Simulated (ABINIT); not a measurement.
# AlN (P6_3/mmc): a self-consistent loop beyond G0W0, cycle by cycle

Wanted: G0W0 and self-consistent gaps of AlN (P6_3/mmc), with the cost of the cycles.

Method: LDA and many-body steps on it, plane waves, in ABINIT 10.8.3.

## (1) Starting point

Symmetry: P6_3/mmc, No. 194, hexagonal system. The conventional cell has a = 3.312 Å, b = 3.312 Å, c = 4.188 Å, α = 90.00°, β = 90.00°, γ = 120.00°. Al has 5 N at 1.91 to 2.09 Å nearest. N has 5 Al at 1.91 to 2.09 Å nearest. Farther neighbours and most contacts between anions are not listed.

The cell and positions are those that the Materials Project relaxed with its own functionals (PBE, PBE+U or r2SCAN), kept fixed. This is not the form that AlN usually takes at ambient conditions.

## (2) Empty states on the mesh, 3×3×2 mesh, 38 bands

This step: ABINIT 10.8.3; DFT, LDA, plane waves, norm-conserving pseudopotentials.

The sums over transitions need many empty states on a uniform mesh; this step solves for them.

run.abi reads:

```
acell 3*1.0 Angstrom
rprim 
  3.312115741816 -0.000000000004 0.000000000000
  -1.656057870905 2.868376372688 0.000000000000
  0.000000000000 0.000000000000 4.187563000000
ntypat 2
znucl 13 7
natom 4
typat 1 1 2 2
xred 
  0.333333333333 0.666666666667 0.750000000000
  0.666666666667 0.333333333333 0.250000000000
  0.333333333333 0.666666666667 0.250000000000
  0.666666666667 0.333333333333 0.750000000000
pp_dirpath "pseudos"
pseudos "Al.upf, N.upf"
ecut 36
ngkpt 3 3 2
nshiftk 1
shiftk 0 0 0
kptopt 1
chksymbreak 0
iscf -2
irdden 1
istwfk *1
nband 38
nbdbuf 4
tolwfr 1e-09
nstep 60
prtvol 0
indata_prefix "in"
outdata_prefix "out"
tmpdata_prefix "tmp"
```

Launch:

```
$ OMP_NUM_THREADS=1 mpirun -n 4 abinit run.abi > log
```

Numbers of over 12 decimals in the logs are rounded to 6 here.

What it wrote:

```text
.Version 10.8.3 of ABINIT. v10.8.2 released Aug 2026.

 Symmetries : space group P6_3/m m c (#194); Bravais hP (primitive hexag.)
[... echo of the input left out ...]
== DATASET  1 ==================================================================
-   mpi_nproc: 4, omp_nthreads: 1 (-1 if OMP is not activated)

--- !DatasetInfo
iteration_state: {dtset: 1, }
dimensions: {natom: 4, nkpt: 6, mband: 38, nsppol: 1, nspinor: 1, nspden: 1, mpw: 2794, }
cutoff_energies: {ecut:  36.0, pawecutdg:  -1.0, }
[...]
0.71188    0.74011    0.86446    0.86446    0.90598    0.94189    1.09291    1.09464
   1.16813    1.16813    1.25532    1.25532    1.43800    1.43800    1.45197    1.56929
   1.56929    1.62201    1.66721    1.66721    1.69633    1.69633
 prteigrs : prtvol=0 or 1, do not print more k-points.

== END DATASET(S) ==============================================================
================================================================================

 -outvars: echo values of variables after computation  --------
            nband          38
             nkpt           6
          spgroup         194
 [... the other variables as echoed above ...]

 Calculation completed.
```

It took 6.3 s on 4 MPI ranks of Arm Neoverse V1, shared host; peak memory 0.25 GiB; 25 s of CPU time.

Numbers from this step:

| Property | Result |
| --- | --- |
| gap | 3.298 eV |
| k of the valence top | 0, 0, 0 |
| k of the conduction bottom | 0, 0, 0 |
| least direct gap | 3.298 eV |
| k points computed | 6 |
| lowest point of the top converged band, above the valence top | 31.30 eV |

On this mesh the gap is 3.298 eV.

The density comes from a self-consistent run that is not shown.

## (3) Screening, 3×3×2 mesh, 34 bands, screening to 106.1 eV

The RPA dielectric matrix is built and inverted for each q.

This step: RPA screening on LDA, plane waves, norm-conserving pseudopotentials.

Changes to run.abi since step 2:

```diff
@@ -22,10 +22,11 @@
 chksymbreak 0
-iscf -2
-irdden 1
 istwfk *1
-nband 38
-nbdbuf 4
-tolwfr 1e-09
-nstep 60
-prtvol 0
+occopt 1
+irdwfk 1
+optdriver 3
+nband 34
+ecuteps 3.9
+inclvkb 2
+awtr 1
+symchi 1
 indata_prefix "in"
```

What it wrote:

```text
.Version 10.8.3 of ABINIT. v10.8.2 released Aug 2026.

 Symmetries : space group P6_3/m m c (#194); Bravais hP (primitive hexag.)
[... echo of the input left out ...]
== DATASET  1 ==================================================================
-   mpi_nproc: 4, omp_nthreads: 1 (-1 if OMP is not activated)

--- !DatasetInfo
iteration_state: {dtset: 1, }
dimensions: {natom: 4, nkpt: 6, mband: 34, nsppol: 1, nspinor: 1, nspden: 1, mpw: 2794, }
cutoff_energies: {ecut:  36.0, pawecutdg:  -1.0, }
electrons: {nelect:   1.60000000E+01, charge:   0.00000000E+00, occopt:   1.00000000E+00, tsmear:   1.00000000E-02, }

 SCREENING: Calculation of the susceptibility and dielectric matrices

 Based on a program developped by R.W. Godby, V. Olevano, G. Onida, and L. Reining.
 Incorporated in ABINIT by V. Olevano, G.-M. Rignanese, and M. Torrent.
.Using double precision arithmetic ; gwpc =  8

[... cell and pseudopotentials left out ...]
--------------------------------------------------------------------------------

 ==== K-mesh for the wavefunctions ====
 Number of points in the irreducible wedge :     6
[... list of points left out ...]
 Together with 24 symmetry operations and time-reversal symmetry
 yields    18 points in the full Brillouin Zone.

 ==== Q-mesh for the screening function ====
 Number of points in the irreducible wedge :     6
[... list of points left out ...]
 Together with 24 symmetry operations and time-reversal symmetry
 yields    18 points in the full Brillouin Zone.

 setmesh: FFT mesh size selected  =    24x   24x   30
          total number of points  =        17280

 vcoul_init : cutoff-mode = AUXILIARY_FUNCTION
 q-points for optical limit:   1
     1)      0.000010    0.000020    0.000030

- screening: taking advantage of time-reversal symmetry
- Maximum band index for partially occupied states nbvw = 8
- Remaining bands to be divided among processors   nbcw = 26
- Number of bands treated by each node ~6

 Number of electrons calculated from density =   16.0000; Expected =   16.0000
 average of density, n =  0.059596
 r_s =    1.5882
 omega_plasma =   23.5486 [eV]

 calculating chi0 at frequencies [eV] :
  1    0.000000E+00    0.000000E+00
  2    0.000000E+00    2.354864E+01

--------------------------------------------------------------------------------
  q-point number  1        q = ( 0.000000, 0.000000, 0.000000) [r.l.u.]
--------------------------------------------------------------------------------
[... chi0 elements left out ...]
 For q-point:  0.000010 0.000020 0.000030
  dielectric constant =   4.8308
  dielectric constant without local fields =   5.2669

  Average fulfillment of the sum rule on Im[epsilon] for q-point    1 :     42.97  [%]
[... wings left out ...]
  q-point number  2        q = ( 0.333333, 0.000000, 0.000000) [r.l.u.]
--------------------------------------------------------------------------------
[... chi0 elements left out ...]
  Average fulfillment of the sum rule on Im[epsilon] for q-point    2 :     59.55  [%]

 [... 4 further q-points ...]
```

Wall time 3.7 s (4 MPI ranks); peak memory 0.4 GiB.

Numbers from this step:

* ε∞ with local fields, on this mesh, along the program's q direction: 4.831
* the same without local fields: 5.267
* plasma frequency: 23.55 eV
* plane waves in the screening matrix: 97

Local fields lower ε∞ by 8 %. On a Γ-centred mesh this coarse the value itself is usually too large, while a short band sum pulls it down.

## (4) G0W0

The self-energy is evaluated for the states that the input lists, and the levels follow from it, in one-shot runs by the linearised quasiparticle equation.

This step: G0W0 on LDA, plane waves, norm-conserving pseudopotentials.

Changes to run.abi since step 3:

```diff
@@ -25,8 +25,15 @@
 irdwfk 1
-optdriver 3
+optdriver 4
 nband 34
+gwcalctyp 0
+ecutsigx 36
+symsigma 1
+nkptgw 1
+kptgw 
+  0.0000000000 0.0000000000 0.0000000000
+bdgw 
+  6 10
 ecuteps 3.9
-inclvkb 2
-awtr 1
-symchi 1
+irdscr 1
+ppmodel 1
 indata_prefix "in"
```

What it wrote:

```text
.Version 10.8.3 of ABINIT. v10.8.2 released Aug 2026.

 Symmetries : space group P6_3/m m c (#194); Bravais hP (primitive hexag.)
[... echo of the input left out ...]
== DATASET  1 ==================================================================
-   mpi_nproc: 4, omp_nthreads: 1 (-1 if OMP is not activated)

--- !DatasetInfo
iteration_state: {dtset: 1, }
dimensions: {natom: 4, nkpt: 6, mband: 34, nsppol: 1, nspinor: 1, nspden: 1, mpw: 2794, }
cutoff_energies: {ecut:  36.0, pawecutdg:  -1.0, }
electrons: {nelect:   1.60000000E+01, charge:   0.00000000E+00, occopt:   1.00000000E+00, tsmear:   1.00000000E-02, }

 SIGMA: Calculation of the GW corrections

 Based on a program developped by R.W. Godby, V. Olevano, G. Onida, and L. Reining.
 Incorporated in ABINIT by V. Olevano, G.-M. Rignanese, and M. Torrent.
.Using double precision arithmetic ; gwpc =  8

[... cell and pseudopotentials left out ...]
--------------------------------------------------------------------------------

 ==== K-mesh for the wavefunctions ====
 Number of points in the irreducible wedge :     6
[... list of points left out ...]
 Together with 24 symmetry operations and time-reversal symmetry
 yields    18 points in the full Brillouin Zone.

 ==== Q-mesh for screening function ====
 Number of points in the irreducible wedge :     6
[... list of points left out ...]
 Together with 24 symmetry operations and time-reversal symmetry
 yields    18 points in the full Brillouin Zone.

 vcoul_init : cutoff-mode = AUXILIARY_FUNCTION
 q-points for optical limit:   1
     1)      0.000010    0.000020    0.000030
 setmesh: FFT mesh size selected  =    36x   36x   48
          total number of points  =        62208

 Number of electrons calculated from density =   16.0000; Expected =   16.0000
 average of density, n =  0.059596
 r_s =    1.5882
 omega_plasma =   23.5486 [eV]

 === KS Band Gaps ===
  >>>> For spin  1
   Minimum direct gap =   3.2978 [eV], located at k-point      :   0.0000  0.0000  0.0000
   Fundamental gap    =   3.2978 [eV], Top of valence bands at :   0.0000  0.0000  0.0000
                                       Bottom of conduction at :   0.0000  0.0000  0.0000
 SIGMA fundamental parameters:
 PLASMON POLE MODEL  1
 number of plane-waves for SigmaX                 2763
 number of plane-waves for SigmaC and W             97
 number of plane-waves for wavefunctions          2763
 number of bands                                    34
 number of independent spin polarizations            1
 number of spinorial components                      1
 number of k-points in IBZ                           6
 number of q-points in IBZ                           6
 number of symmetry operations                      24
 number of k-points in BZ                           18
 number of q-points in BZ                           18
 number of frequencies for dSigma/dE                 9
 frequency step for dSigma/dE [eV]                0.25
 number of omega for Sigma on real axis              0
 max omega for Sigma on real axis  [eV]           0.00
 zcut for avoiding poles [eV]                     0.10

 EPSILON^-1 parameters (SCR file):
 dimension of the eps^-1 matrix on file             97
 dimension of the eps^-1 matrix used                97
 number of plane-waves for wavefunctions          2763
 number of bands                                    34
 number of q-points in IBZ                           6
 number of frequencies                               2
 number of real frequencies                          1
 number of imag frequencies                          1

 matrix elements of self-energy operator (all in [eV])

 Perturbative Calculation

--- !SelfEnergy_ee
iteration_state: {dtset: 1, }
kpoint     : [   0.000,    0.000,    0.000, ]
spin       : 1
KS_gap     :    3.298
QP_gap     :    4.401
Delta_QP_KS:    1.103
data: !SigmaeeData |
     Band     E0 <VxcDFT>   SigX SigC(E0)      Z dSigC/dE  Sig(E)    E-E0       E
        6   5.877 -16.550 -20.610   3.847   0.796  -0.256 -16.719  -0.170   5.707
        7   5.877 -16.550 -20.610   3.847   0.796  -0.256 -16.719  -0.170   5.707
        8   7.479 -17.371 -20.916   3.673   0.800  -0.250 -17.268   0.103   7.582
        9  10.777 -12.544  -7.617  -3.461   0.823  -0.216 -11.338   1.206  11.982
       10  11.740 -10.531  -5.315  -3.695   0.834  -0.199  -9.262   1.269  13.008

== END DATASET(S) ==============================================================
================================================================================

 -outvars: echo values of variables after computation  --------
           etotal      0.0000000000E+00
            nband          34
             nkpt           6
          spgroup         194
 [... the other variables as echoed above ...]

 Calculation completed.
```

Elapsed: 2.5 s, on 4 MPI ranks; peak memory 0.11 GiB.

Numbers from this step:

```
G0W0 gap on the points computed              : 4.400 eV
starting gap on the mesh                     : 3.298 eV
k of the valence top                         : 0, 0, 0
k of the conduction bottom                   : 0, 0, 0
Z at the valence top                         : 0.8
Z at the conduction bottom                   : 0.823
least direct G0W0 gap on the computed points : 4.400 eV
```

The gap on the mesh goes from 3.30 eV to 4.40 eV, a correction of +1.10 eV.

## (5) evGW0, cycle 1

This step: evGW0 on LDA, plane waves, norm-conserving pseudopotentials.

Changes to run.abi since step 4:

```diff
@@ -27,10 +27,20 @@
 nband 34
-gwcalctyp 0
+gwcalctyp 10
 ecutsigx 36
 symsigma 1
-nkptgw 1
+nkptgw 6
 kptgw 
   0.0000000000 0.0000000000 0.0000000000
+  0.3333333333 0.0000000000 0.0000000000
+  0.3333333333 0.3333333333 0.0000000000
+  0.0000000000 0.0000000000 0.5000000000
+  0.3333333333 0.0000000000 0.5000000000
+  0.3333333333 0.3333333333 0.5000000000
 bdgw 
-  6 10
+  1 20
+  1 20
+  1 20
+  1 20
+  1 20
+  1 20
 ecuteps 3.9
```

What it wrote:

```text
.Version 10.8.3 of ABINIT. v10.8.2 released Aug 2026.

 Symmetries : space group P6_3/m m c (#194); Bravais hP (primitive hexag.)
[... echo of the input left out ...]
== DATASET  1 ==================================================================
-   mpi_nproc: 4, omp_nthreads: 1 (-1 if OMP is not activated)

--- !DatasetInfo
iteration_state: {dtset: 1, }
dimensions: {natom: 4, nkpt: 6, mband: 34, nsppol: 1, nspinor: 1, nspden: 1, mpw: 2794, }
cutoff_energies: {ecut:  36.0, pawecutdg:  -1.0, }
electrons: {nelect:   1.60000000E+01, charge:   0.00000000E+00, occopt:   1.00000000E+00, tsmear:   1.00000000E-02, }

 SIGMA: Calculation of the GW corrections

 Based on a program developped by R.W. Godby, V. Olevano, G. Onida, and L. Reining.
 Incorporated in ABINIT by V. Olevano, G.-M. Rignanese, and M. Torrent.
.Using double precision arithmetic ; gwpc =  8

[... cell and pseudopotentials left out ...]
--------------------------------------------------------------------------------

 ==== K-mesh for the wavefunctions ====
 Number of points in the irreducible wedge :     6
[... list of points left out ...]
 Together with 24 symmetry operations and time-reversal symmetry
 yields    18 points in the full Brillouin Zone.

 ==== Q-mesh for screening function ====
 Number of points in the irreducible wedge :     6
[... list of points left out ...]
 Together with 24 symmetry operations and time-reversal symmetry
 yields    18 points in the full Brillouin Zone.

 vcoul_init : cutoff-mode = AUXILIARY_FUNCTION
 q-points for optical limit:   1
     1)      0.000010    0.000020    0.000030
 setmesh: FFT mesh size selected  =    36x   36x   48
          total number of points  =        62208

 Number of electrons calculated from density =   16.0000; Expected =   16.0000
[...]
data: !SigmaeeData |
     Band     E_DFT   <VxcDFT>   E(N-1)  <Hhartree>   SigX  SigC[E(N-1)]    Z     dSigC/dE  Sig[E(N)]  DeltaE  E(N)_pert E(N)_diago
[...]
--- !SelfEnergy_ee
iteration_state: {dtset: 1, }
kpoint     : [   0.333,    0.333,    0.500, ]
spin       : 1
KS_gap     :    7.583
QP_gap     :    9.263
Delta_QP_KS:    1.680
data: !SigmaeeData |
     Band     E_DFT   <VxcDFT>   E(N-1)  <Hhartree>   SigX  SigC[E(N-1)]    Z     dSigC/dE  Sig[E(N)]  DeltaE  E(N)_pert E(N)_diago
[...]
19    25.616   -10.957    25.616    36.573    -3.355    -5.375     0.772    -0.295    -9.237     1.721    27.336    27.843
       20    25.616   -10.957    25.616    36.573    -3.355    -5.375     0.772    -0.295    -9.237     1.721    27.336    27.843

 New Fermi energy :        3.647354E-01 Ha ,    9.924957E+00 eV
 New Exchange energy :    -6.204696E+00 Ha ,   -1.688384E+02 eV

 === QP Band Gaps ===
  >>>> For spin  1
   Minimum direct gap =   4.6355 [eV], located at k-point      :   0.0000  0.0000  0.0000
   Fundamental gap    =   4.6355 [eV], Top of valence bands at :   0.0000  0.0000  0.0000
                                       Bottom of conduction at :   0.0000  0.0000  0.0000

 writing QP data on file : out_QPS

 Convergence of QP corrections
 >>>>> For spin  1 <<<<<
.  kptgw no:  1; Maximum DeltaE = (   1.977   0.000) for band index: 15
.  kptgw no:  2; Maximum DeltaE = (   2.076  -0.000) for band index: 16
.  kptgw no:  3; Maximum DeltaE = (   2.094   0.001) for band index: 18
.  kptgw no:  4; Maximum DeltaE = (   1.879   0.006) for band index: 18
.  kptgw no:  5; Maximum DeltaE = (   1.881  -0.000) for band index: 14
.  kptgw no:  6; Maximum DeltaE = (   2.074  -0.019) for band index: 14

== END DATASET(S) ==============================================================
================================================================================

 -outvars: echo values of variables after computation  --------
           etotal      0.0000000000E+00
            nband          34
             nkpt           6
          spgroup         194
 [... the other variables as echoed above ...]

 Calculation completed.
```

The job ended after 11 s (4 MPI ranks; peak memory 0.74 GiB; 43 s of CPU time).

Numbers from this step:

```
quasiparticle gap on the mesh                         : 4.636 eV
gap of the density functional on the mesh             : 3.298 eV
k of the valence top                                  : 0, 0, 0
k of the conduction bottom                            : 0, 0, 0
Z at the valence top                                  : 0.8
Z at the conduction bottom                            : 0.823
least direct quasiparticle gap on the computed points : 4.636 eV
```

Against G0W0 in ABINIT (3×3×2 mesh, 34 bands, screening to 106.1 eV, Godby-Needs plasmon pole), the gap moves by +0.236 eV. This first cycle still uses the starting levels; it takes the full correction, at all points of the mesh, and its linearised value is 4.400 eV.

## (6) evGW0, cycle 2

The corrected levels of the last cycle go back in.

Changes to run.abi since step 5:

```diff
@@ -48,2 +48,3 @@
 ppmodel 1
+irdqps 1
 indata_prefix "in"
```

What it wrote:

```text
.Version 10.8.3 of ABINIT. v10.8.2 released Aug 2026.

 Symmetries : space group P6_3/m m c (#194); Bravais hP (primitive hexag.)
[... echo of the input left out ...]
== DATASET  1 ==================================================================
-   mpi_nproc: 4, omp_nthreads: 1 (-1 if OMP is not activated)

--- !DatasetInfo
iteration_state: {dtset: 1, }
dimensions: {natom: 4, nkpt: 6, mband: 34, nsppol: 1, nspinor: 1, nspden: 1, mpw: 2794, }
cutoff_energies: {ecut:  36.0, pawecutdg:  -1.0, }
[...]
.  kptgw no:  4; Maximum DeltaE = (  -0.144   0.005) for band index: 18
.  kptgw no:  5; Maximum DeltaE = (   0.117   0.015) for band index:  1
.  kptgw no:  6; Maximum DeltaE = (   0.161   0.008) for band index:  1

== END DATASET(S) ==============================================================
================================================================================

 -outvars: echo values of variables after computation  --------
           etotal      0.0000000000E+00
            nband          34
             nkpt           6
          spgroup         194
 [... the other variables as echoed above ...]

 Calculation completed.
```

Wall time 11 s (4 MPI ranks); peak memory 0.74 GiB.

This step gave:

* quasiparticle gap on the mesh: 4.589 eV
* gap of the density functional on the mesh: 3.298 eV
* k of the valence top: 0, 0, 0
* k of the conduction bottom: 0, 0, 0
* least direct quasiparticle gap on the computed points: 4.589 eV

Against the cycle before, the gap moves by −0.047 eV.

[end of part 1 of 3]

[Paths, hosts, dates, memory and timing lines, banners, echoed tables and standing remarks are left out of the program output.]

[Logs are printed without paths, hosts, clocks, repeated set-up lines and the standing remarks that a program may print on its own settings, such as how far it seeks lower states.]

[Runs of the session that timed out or met a known fault of the program may be left out.]

[Hosts, paths, dates, database ids (printed as entryN), source tags and the programs' standing remarks are cut or masked in the printed files.]

[G0W0 gaps are taken among the corrected bands and points alone; a level outside them can change the order at an edge.]

[Where the unnamed code stands beside ABINIT at settings called matched, ABINIT's density can come from a denser mesh and the files from another edition; pairs whose starting gaps differed by over 0.03 eV were left out, so agreement reads better than it is.]
